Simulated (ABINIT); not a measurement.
# A GW chain in ABINIT: Li2O (Fm-3m), part 3 of 3

How does a plane-wave GW calculation on Li2O (Fm-3m) run from the first input to the gap?

ABINIT 10.8.3; LDA and many-body steps on it, plane waves. Known limits of the many-body steps: not at the basis limit; coarse k mesh.

So far. Step 3 (Bands along the symmetry lines): The gap is 4.840 eV, as in the run before at this level. Step 4 (Empty states on the mesh, 4×4×4 mesh, 28 bands): On this mesh the gap is 4.840 eV.

### 5. Screening, 4×4×4 mesh, 24 bands, screening to 108.8 eV

The RPA dielectric matrix is built and inverted for each q.

This step: RPA screening on LDA, plane waves, norm-conserving pseudopotentials.

Input file run.abi:

```
acell 3*1.0 Angstrom
rprim 
  -0.000000000000 2.305000000000 2.305000000000
  2.305000000000 0.000000000000 2.305000000000
  2.305000000000 2.305000000000 -0.000000000000
ntypat 2
znucl 3 8
natom 3
typat 1 1 2
xred 
  0.250000000000 0.250000000000 0.250000000000
  0.750000000000 0.750000000000 0.750000000000
  0.000000000000 0.000000000000 0.000000000000
pp_dirpath "pseudos"
pseudos "Li.upf, O.upf"
ecut 36
ngkpt 4 4 4
nshiftk 1
shiftk 0 0 0
kptopt 1
chksymbreak 0
istwfk *1
occopt 1
irdwfk 1
optdriver 3
nband 24
ecuteps 4
inclvkb 2
awtr 1
symchi 1
indata_prefix "in"
outdata_prefix "out"
tmpdata_prefix "tmp"
```

Command:

```console
$ OMP_NUM_THREADS=1 mpirun -n 4 abinit run.abi > log
```

Numbers of over 12 decimals in the logs are rounded to 6 here.

The program printed:

```text
.Version 10.8.3 of ABINIT. v10.8.2 released Aug 2026.

 Symmetries : space group Fm -3 m (#225); Bravais cF (face-center cubic)
[... echo of the input left out ...]
== DATASET  1 ==================================================================
-   mpi_nproc: 4, omp_nthreads: 1 (-1 if OMP is not activated)

--- !DatasetInfo
iteration_state: {dtset: 1, }
dimensions: {natom: 3, nkpt: 8, mband: 24, nsppol: 1, nspinor: 1, nspden: 1, mpw: 1724, }
cutoff_energies: {ecut:  36.0, pawecutdg:  -1.0, }
electrons: {nelect:   1.20000000E+01, charge:   0.00000000E+00, occopt:   1.00000000E+00, tsmear:   1.00000000E-02, }

 SCREENING: Calculation of the susceptibility and dielectric matrices

 Based on a program developped by R.W. Godby, V. Olevano, G. Onida, and L. Reining.
 Incorporated in ABINIT by V. Olevano, G.-M. Rignanese, and M. Torrent.
.Using double precision arithmetic ; gwpc =  8

[... cell and pseudopotentials left out ...]
--------------------------------------------------------------------------------

 ==== K-mesh for the wavefunctions ====
 Number of points in the irreducible wedge :     8
[... list of points left out ...]
 Together with 48 symmetry operations and time-reversal symmetry
 yields    64 points in the full Brillouin Zone.

 ==== Q-mesh for the screening function ====
 Number of points in the irreducible wedge :     8
[... list of points left out ...]
 Together with 48 symmetry operations and time-reversal symmetry
 yields    64 points in the full Brillouin Zone.

 setmesh: FFT mesh size selected  =    24x   24x   24
          total number of points  =        13824

 vcoul_init : cutoff-mode = AUXILIARY_FUNCTION
 q-points for optical limit:   1
     1)      0.000010    0.000020    0.000030

- screening: taking advantage of time-reversal symmetry
- Maximum band index for partially occupied states nbvw = 6
- Remaining bands to be divided among processors   nbcw = 18
- Number of bands treated by each node ~4

 Number of electrons calculated from density =   12.0000; Expected =   12.0000
 average of density, n =  0.072601
 r_s =    1.4870
 omega_plasma =   25.9912 [eV]

 calculating chi0 at frequencies [eV] :
  1    0.000000E+00    0.000000E+00
  2    0.000000E+00    2.599121E+01

--------------------------------------------------------------------------------
  q-point number  1        q = ( 0.000000, 0.000000, 0.000000) [r.l.u.]
--------------------------------------------------------------------------------
[... chi0 elements left out ...]
 For q-point:  0.000010 0.000020 0.000030
  dielectric constant =   2.8207
  dielectric constant without local fields =   3.0526

  Average fulfillment of the sum rule on Im[epsilon] for q-point    1 :     32.12  [%]
[... wings left out ...]
  q-point number  2        q = ( 0.250000, 0.000000, 0.000000) [r.l.u.]
--------------------------------------------------------------------------------
[... chi0 elements left out ...]
  Average fulfillment of the sum rule on Im[epsilon] for q-point    2 :     55.41  [%]

 [... 6 further q-points ...]
```

Wall time 4.8 s (4 MPI ranks of Arm Neoverse N1, shared host); peak memory 0.36 GiB.

This step gave:

- ε∞ with local fields, on this mesh, along the program's q direction: 2.821
- the same without local fields: 3.053
- plasma frequency: 25.99 eV
- plane waves in the screening matrix: 59

Local fields lower ε∞ by 8 %. On a Γ-centred mesh this coarse the value itself is usually too large, while a short band sum pulls it down.

### 6. Self-energy, 4×4×4 mesh, 24 bands, screening to 108.8 eV

The self-energy is evaluated for the states that the input lists, and the levels follow from it, in one-shot runs by the linearised quasiparticle equation.

This step: G0W0 on LDA, plane waves, norm-conserving pseudopotentials.

run.abi, as its differences from that of step 5:

```diff
@@ -24,8 +24,17 @@
 irdwfk 1
-optdriver 3
+optdriver 4
 nband 24
+gwcalctyp 0
+ecutsigx 36
+symsigma 1
+nkptgw 2
+kptgw 
+  0.0000000000 0.0000000000 0.0000000000
+  0.5000000000 0.5000000000 0.0000000000
+bdgw 
+  4 10
+  5 9
 ecuteps 4
-inclvkb 2
-awtr 1
-symchi 1
+irdscr 1
+ppmodel 1
 indata_prefix "in"
```

The program printed:

```text
.Version 10.8.3 of ABINIT. v10.8.2 released Aug 2026.

 Symmetries : space group Fm -3 m (#225); Bravais cF (face-center cubic)
[... echo of the input left out ...]
== DATASET  1 ==================================================================
-   mpi_nproc: 4, omp_nthreads: 1 (-1 if OMP is not activated)

--- !DatasetInfo
iteration_state: {dtset: 1, }
dimensions: {natom: 3, nkpt: 8, mband: 24, nsppol: 1, nspinor: 1, nspden: 1, mpw: 1724, }
cutoff_energies: {ecut:  36.0, pawecutdg:  -1.0, }
electrons: {nelect:   1.20000000E+01, charge:   0.00000000E+00, occopt:   1.00000000E+00, tsmear:   1.00000000E-02, }

 SIGMA: Calculation of the GW corrections

 Based on a program developped by R.W. Godby, V. Olevano, G. Onida, and L. Reining.
 Incorporated in ABINIT by V. Olevano, G.-M. Rignanese, and M. Torrent.
.Using double precision arithmetic ; gwpc =  8

[... cell and pseudopotentials left out ...]
--------------------------------------------------------------------------------

 ==== K-mesh for the wavefunctions ====
 Number of points in the irreducible wedge :     8
[... list of points left out ...]
 Together with 48 symmetry operations and time-reversal symmetry
 yields    64 points in the full Brillouin Zone.

 ==== Q-mesh for screening function ====
 Number of points in the irreducible wedge :     8
[... list of points left out ...]
 Together with 48 symmetry operations and time-reversal symmetry
 yields    64 points in the full Brillouin Zone.

 vcoul_init : cutoff-mode = AUXILIARY_FUNCTION
 q-points for optical limit:   1
     1)      0.000010    0.000020    0.000030
 setmesh: FFT mesh size selected  =    36x   36x   36
          total number of points  =        46656

 Number of electrons calculated from density =   12.0000; Expected =   12.0000
 average of density, n =  0.072601
 r_s =    1.4870
 omega_plasma =   25.9912 [eV]

 === KS Band Gaps ===
  >>>> For spin  1
   Minimum direct gap =   5.3066 [eV], located at k-point      :   0.0000  0.0000  0.0000
   Fundamental gap    =   4.8404 [eV], Top of valence bands at :   0.0000  0.0000  0.0000
                                       Bottom of conduction at :   0.5000  0.5000  0.0000
 SIGMA fundamental parameters:
 PLASMON POLE MODEL  1
 number of plane-waves for SigmaX                 1687
 number of plane-waves for SigmaC and W             59
 number of plane-waves for wavefunctions          1687
 number of bands                                    24
 number of independent spin polarizations            1
 number of spinorial components                      1
 number of k-points in IBZ                           8
 number of q-points in IBZ                           8
 number of symmetry operations                      48
 number of k-points in BZ                           64
 number of q-points in BZ                           64
 number of frequencies for dSigma/dE                 9
 frequency step for dSigma/dE [eV]                0.25
 number of omega for Sigma on real axis              0
 max omega for Sigma on real axis  [eV]           0.00
 zcut for avoiding poles [eV]                     0.10

 EPSILON^-1 parameters (SCR file):
 dimension of the eps^-1 matrix on file             59
 dimension of the eps^-1 matrix used                59
 number of plane-waves for wavefunctions          1687
 number of bands                                    24
 number of q-points in IBZ                           8
 number of frequencies                               2
 number of real frequencies                          1
 number of imag frequencies                          1

 matrix elements of self-energy operator (all in [eV])

 Perturbative Calculation

--- !SelfEnergy_ee
iteration_state: {dtset: 1, }
kpoint     : [   0.000,    0.000,    0.000, ]
spin       : 1
KS_gap     :    5.307
QP_gap     :    7.710
Delta_QP_KS:    2.403
data: !SigmaeeData |
     Band     E0 <VxcDFT>   SigX SigC(E0)      Z dSigC/dE  Sig(E)    E-E0       E
        4   0.575 -19.074 -24.686   4.403   0.792  -0.263 -20.031  -0.958  -0.382
        5   0.575 -19.074 -24.686   4.403   0.792  -0.263 -20.031  -0.958  -0.382
        6   0.575 -19.074 -24.686   4.403   0.792  -0.263 -20.031  -0.958  -0.382
        7   5.882 -10.964  -6.079  -3.180   0.848  -0.179  -9.518   1.446   7.328
        8  12.234  -9.780  -3.533  -3.542   0.859  -0.164  -7.456   2.324  14.559
        9  12.234  -9.780  -3.533  -3.542   0.859  -0.164  -7.456   2.324  14.559
       10  12.234  -9.780  -3.533  -3.542   0.859  -0.164  -7.456   2.324  14.559

--- !SelfEnergy_ee
iteration_state: {dtset: 1, }
kpoint     : [   0.500,    0.500,    0.000, ]
spin       : 1
KS_gap     :    6.272
QP_gap     :    8.905
Delta_QP_KS:    2.632
data: !SigmaeeData |
     Band     E0 <VxcDFT>   SigX SigC(E0)      Z dSigC/dE  Sig(E)    E-E0       E
        5  -0.856 -17.100 -22.866   4.293   0.791  -0.265 -18.265  -1.165  -2.021
        6  -0.856 -17.100 -22.866   4.293   0.791  -0.265 -18.265  -1.165  -2.021
        7   5.416  -8.711  -3.876  -3.128   0.859  -0.164  -7.244   1.468   6.884
        8  13.891 -12.976  -5.959  -3.975   0.816  -0.225 -10.493   2.483  16.374
        9  13.891 -12.976  -5.959  -3.975   0.816  -0.225 -10.493   2.483  16.374

== END DATASET(S) ==============================================================
================================================================================

 -outvars: echo values of variables after computation  --------
           etotal      0.0000000000E+00
            nband          24
             nkpt           8
          spgroup         225
 [... the other variables as echoed above ...]

 Calculation completed.
```

The job ended after 3.3 s (4 MPI ranks; peak memory 0.35 GiB).

This step gave:

```yaml
g0w0_gap_on_the_points_computed: 7.266 eV
starting_gap_on_the_mesh: 4.840 eV
k_of_the_valence_top: 0, 0, 0
k_of_the_conduction_bottom: 0.5, 0.5, 0
z_at_the_valence_top: 0.792
z_at_the_conduction_bottom: 0.859
least_direct_g0w0_gap_on_the_computed_points: 7.71 eV
```

The gap on the mesh goes from 4.84 eV to 7.27 eV, a correction of +2.43 eV.

Limits: finite bands, cutoff and mesh; coarse k mesh. v1 is the top filled band, c1 the lowest empty one. The levels before and after the correction (eV, zero at the valence-band top of each column):

|  | conduction bottom | valence top |
| --- | --- | --- |
| Kohn-Sham | 4.84 | 0.00 |
| G0W0 | 7.27 | 0.00 |

|  | level | energy (eV) |
| --- | --- | --- |
| Kohn-Sham | Γ v3-v1 | 0.000 |
| Kohn-Sham | Γ c1 | 5.306 |
| Kohn-Sham | Γ c2-c4 | 11.659 |
| Kohn-Sham | (0.5 0.5 0) v2-v1 | -1.432 |
| Kohn-Sham | (0.5 0.5 0) c1 | 4.840 |
| Kohn-Sham | (0.5 0.5 0) c2-c3 | 13.316 |
| G0W0 | Γ v3-v1 | 0.000 |
| G0W0 | Γ c1 | 7.710 |
| G0W0 | Γ c2-c4 | 14.941 |
| G0W0 | (0.5 0.5 0) v2-v1 | -1.639 |
| G0W0 | (0.5 0.5 0) c1 | 7.266 |
| G0W0 | (0.5 0.5 0) c2-c3 | 16.756 |

### 7. Where the time went

Times are wall times on 4 MPI ranks of Arm Neoverse N1, shared host, good to a factor of about two.

| step | time | share | memory (GiB) |
| --- | --- | --- | --- |
| ground state | 10 s | 34 % | 0.26 |
| bands along the symmetry lines | 7.1 s | 24 % | 0.25 |
| empty states on the mesh | 4.5 s | 15 % | 0.24 |
| screening | 4.8 s | 16 % | 0.36 |
| self-energy | 3.3 s | 11 % | 0.35 |

### 8. Summary of results

```json
{
  "LDA gap": "4.84 eV, indirect",
  "G0W0 gap on the mesh": "7.27 eV",
  "GW settings": "4×4×4 mesh, 24 bands, screening to 108.8 eV, Godby-Needs plasmon pole",
  "known limits": "not at the basis limit; coarse k mesh"
}
```

**Reading.** G0W0 moves the gap on the mesh from 4.84 eV to 7.27 eV (+2.43 eV), with Z of 0.79 and 0.86 at the edges. Local fields lower the RPA ε∞ on this mesh from 3.05 to 2.82; a Γ-centred mesh this coarse tends to raise both, most where the direct gap is narrow, while a short band sum lowers them. Only 2 of the mesh's irreducible points were corrected, so a valley elsewhere could overtake. Bands and cutoff are finite, so the gap is not at the basis limit. The miss can reach some tenths of an eV and take either sign; the mesh is an error of its own. In the G0W0 run levels were corrected at 2 k points alone, so a gap called «on the mesh» is the least over those, and an edge elsewhere would be missed. The 4×4×4 mesh is coarse for this cell, which bears on the long-range parts of exchange and screening.

[Paths, hosts, dates, memory and timing lines, banners, echoed tables and standing remarks are left out of the program output.]

[Logs are printed without paths, hosts, clocks, repeated set-up lines and the standing remarks that a program may print on its own settings, such as how far it seeks lower states.]

[Runs of the session that timed out or met a known fault of the program may be left out.]

[Hosts, paths, dates, database ids (printed as entryN), source tags and the programs' standing remarks are cut or masked in the printed files.]

[G0W0 gaps are taken among the corrected bands and points alone; a level outside them can change the order at an edge.]

[Where the unnamed code stands beside ABINIT at settings called matched, ABINIT's density can come from a denser mesh and the files from another edition; pairs whose starting gaps differed by over 0.03 eV were left out, so agreement reads better than it is.]
